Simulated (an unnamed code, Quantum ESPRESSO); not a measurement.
## PrAl3 (Pm-3m): what goes wrong in a phonon run

What do faulty inputs do to a phonon run on PrAl3 (Pm-3m)?

Calculated with Quantum ESPRESSO 7.5; DFT PBEsol, scalar-relativistic, plane waves, PseudoDojo norm-conserving, 4f in core pseudopotentials.

Report form: the programs' logs are mostly left out.

## Step 1: Set-up

Symmetry: Pm-3m, No. 221, cubic system. Conventional cell: a = 4.338 Å, b = 4.338 Å, c = 4.338 Å, α = 90.00°, β = 90.00°, γ = 90.00°. Pr has 12 Al at 3.07 Å nearest. Nearest to Al lie 4 Pr at 3.07 Å and 8 Al at 3.07 Å. Farther neighbours are not listed.

Structure file:

```
CELL_PARAMETERS angstrom
4.33825 0.00000 0.00000
0.00000 4.33825 0.00000
0.00000 0.00000 4.33825
ATOMIC_POSITIONS crystal
Pr 0.00000 0.00000 0.00000
Al 0.00000 0.50000 0.50000
Al 0.50000 0.00000 0.50000
Al 0.50000 0.50000 0.00000
```

## Step 2: Self-consistent run for the response

Perturbation theory inherits every error of the wavefunctions, so the threshold is set near the limit of the arithmetic. Occupations are smeared.

Input file scf.in:

```
 &control
    calculation='scf',
    prefix='x',
    outdir='./tmp',
    pseudo_dir='./pseudo',
    tprnfor=.true.,
    tstress=.true.,
 /
 &system
    ibrav=1,
    celldm(1)=8.19809744,
    nat=4,
    ntyp=2,
    ecutwfc=44.0,
    input_dft='pbesol',
    occupations='smearing',
    smearing='mv',
    degauss=0.02,
 /
 &electrons
    conv_thr=1.0d-12,
    mixing_beta=0.7,
    electron_maxstep=100,
 /
ATOMIC_SPECIES
 Pr    140.9077  Pr.upf
 Al     26.9815  Al.upf
ATOMIC_POSITIONS crystal
 Pr     0.000000000   0.000000000   0.000000000
 Al     0.000000000   0.500000000   0.500000000
 Al     0.500000000   0.000000000   0.500000000
 Al     0.500000000   0.500000000   0.000000000
K_POINTS automatic
 8 8 8 0 0 0
```

The run is started by

```console
$ OMP_NUM_THREADS=1 mpirun -n 4 pw.x -nk 4 -in scf.in > scf.out
```

It took 7.8 s on 4 MPI ranks of Arm Neoverse V2, shared host.

Numbers from this step:

- volume per atom: 20.41 Å³
- pressure: -0.007000 GPa
- gap on the k-mesh: 0 eV

The cell stands at -0.0070 GPa, close enough for phonons.

## Step 3: Linear response at Γ

At q = 0 one unit cell holds all displacements; symmetry groups them into irreducible representations that are solved one by one. With smeared occupations no response to a homogeneous field can be asked.

Input file ph.in:

```
phonons
 &inputph
    prefix='x',
    outdir='./tmp',
    fildyn='g.dyn',
    tr2_ph=1.0d-18,
    alpha_mix(1)=0.4,
    nmix_ph=8,
 /
0.000000000 0.000000000 0.000000000
```

The run is started by

```console
$ OMP_NUM_THREADS=1 mpirun -n 4 ph.x -nk 4 -in ph.in > ph.out
```

The job ended after 2.4 min (4 MPI ranks).

Read from the output:

```yaml
largest_acoustic_frequency_at_the_zone_centre_before_the_sum_rule: -4.14 cm⁻¹
highest_optical_zone_centre_mode_no_lo_to_term: 268.9 cm⁻¹
lowest_optical_zone_centre_mode: 146.4 cm⁻¹
```

Optical modes; normalised displacements of the dynamical-matrix file. The modes at Γ (shares of kinetic energy by element, %):

```csv
mode,frequency (cm⁻¹),symmetry,Pr %,Al %
1,146.4,T1u,13,87
2,146.4,T1u,13,87
3,146.4,T1u,13,87
4,234.4,T2u,0,100
5,234.4,T2u,0,100
6,234.4,T2u,0,100
7,268.8,T1u,24,76
8,268.8,T1u,24,76
9,268.8,T1u,24,76
```

Displacements in mode 2 (146.4 cm⁻¹), the largest set to 1:
```
Pr1  0.01  0.00 -0.17
Al2 -0.03  0.00 -0.06
Al3  0.00 -0.02 -0.06
Al4  0.00  0.00  1.00
```

Displacements in mode 8 (268.8 cm⁻¹), the largest set to 1:
```
Pr1  0.35 -0.03 -0.28
Al2  0.19  0.08  0.80
Al3 -1.00 -0.02  0.80
Al4 -1.00  0.08 -0.15
```

The acoustic modes at Γ come out as far as 4.1 cm⁻¹ from zero, where they should vanish, a small numerical error.

## Step 4: Self-consistent run for the response: a ground state far from converged

A fault is put into the input on purpose.

scf.in, as its differences from that of step 2:

```diff
@@ -20,5 +20,5 @@
  &electrons
-    conv_thr=1.0d-12,
+    conv_thr=0.001,
     mixing_beta=0.7,
-    electron_maxstep=100,
+    electron_maxstep=60,
  /
```

The run is started by

```console
$ OMP_NUM_THREADS=1 mpirun -n 4 pw.x -nk 4 -in scf.in > scf.out
```

Wall time 3.3 s (4 MPI ranks); 13 s of CPU time.

The program raised no error, yet the settings are not those of a careful run.

The fault: a ground state far from converged; the pressure is -1.103 GPa against -0.007000 GPa in the sound run.

Errors of the wavefunctions pass into the response; the ground state has to be converged as tightly as in the sound run.

## Step 5: Linear response at Γ: a ground state far from converged

The response is run on the faulty ground state of the step before.

It starts from a fresh copy of the ground state of step 4.

Input file ph.in:

```
phonons
 &inputph
    prefix='x',
    outdir='./tmp',
    fildyn='b.dyn',
    tr2_ph=1.0d-18,
    alpha_mix(1)=0.4,
    nmix_ph=8,
    niter_ph=50,
 /
0.000000000 0.000000000 0.000000000
```

The run is started by

```console
$ OMP_NUM_THREADS=1 mpirun -n 4 ph.x -nk 4 -in ph.in > ph.out
```

Elapsed: 2.5 min, on 4 MPI ranks.

The program raised no error, yet the settings are not those of a careful run.

The fault: a ground state far from converged; the modes run from -96 to 267 cm⁻¹, where the sound run has -4 to 269 cm⁻¹.

Errors of the wavefunctions pass into the response; the ground state has to be converged as tightly as in the sound run.

## Step 6: Results

```yaml
a_ground_state_far_from_converged_pw_x: ran to the end; the pressure is -1.103 GPa against -0.007000 GPa in the sound run
a_ground_state_far_from_converged_ph_x: ran to the end; the modes run from -96 to 267 cm⁻¹, where the sound run has -4 to 269 cm⁻¹
```

**Reading.** It runs on without an error for a ground state far from converged; there the results, not the exit status, have to be read.

[Host names and launcher messages were left out of these logs when they were recorded.]

[Logs are printed without paths, hosts, clocks, repeated set-up lines and the standing remarks that a program may print on its own settings, such as how far it seeks lower states.]

[Hosts, paths, dates, database ids (printed as entryN), source tags and the programs' standing remarks are cut or masked in the printed files.]
